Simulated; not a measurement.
Records of electronic-structure calculations.

## Relaxing a frame of liquid Li2CO3 from 1100 K (120 atoms)

The cell holds 120 atoms: 20 C, 60 O and 40 Li. Its edges and angles: a = 11.105 Å, b = 11.105 Å, c = 11.105 Å, α = 90.0°, β = 90.0°, γ = 90.0°. 40 Li+, 20 CO3 2- placed at random, at 1.79 g/cm^3; overlaps pushed apart, then 10 ps at 1500 K with harmonic planar carbonate ions with charges +1 on C and -1 on O; Joung-Cheatham ions (J. Phys. Chem. B 112, 9020 (2008)); charges of ions scaled by 0.8. Snapshot after 20 ps at 1100 K and fixed volume. The density is a measured one.; then relaxed.

```yaml
method: Kohn-Sham DFT, r2SCAN, PAW (set soft_2), plane waves
program: unnamed code
settings_of_one_run: cutoff 500 eV, 1×1×1 k-mesh, Fermi-Dirac occupations, smearing width 0.025 eV, threads 4, repeats 1×1×1
cost: 4 runs, 19 min in all on 4 threads of Intel Xeon Platinum 8488C (Sapphire Rapids), shared host (the runs of this entry)
notes: One k-point samples the zone, so gaps and level spacings can miss the band edges. Between filled and empty levels lie 5.09 eV (at Γ alone); a semilocal functional tends to put such gaps too low. In a disordered cell it changes from sample to sample and from frame to frame.
energy_change_in_the_relaxation: -232 meV/atom
r_m_s_displacement: 0.802 Å
largest_displacement: 1.848 Å
free_energy_per_atom: -395.2505 eV/atom
pressure: -2.208 GPa
r_m_s_force_component: 0.00328 eV/Å
spacing_of_highest_filled_and_lowest_empty_level: 5.093 eV
wall_time_of_the_4_dft_runs: 19 min
```

Relaxation lowers the energy by 232 meV/atom and moves atoms by 0.80 Å r.m.s.; the r.m.s. force component goes from 2.2 to 0.0033 eV/Å, the pressure goes from 4.3 to -2.2 GPa, and the gap from 3.43 to 5.09 eV. By the final cutoffs 37 of 224 bonded pairs parted and 33 joined. First to last step the energy falls by 27.845 eV; the largest move, 1.85 Å, is that of Li107.

[Logs are printed without paths, hosts, clocks, repeated set-up lines and the standing remarks that a program may print on its own settings, such as how far it seeks lower states.]

[Hosts, paths, dates, database ids (printed as entryN), source tags and the programs' standing remarks are cut or masked in the printed files.]
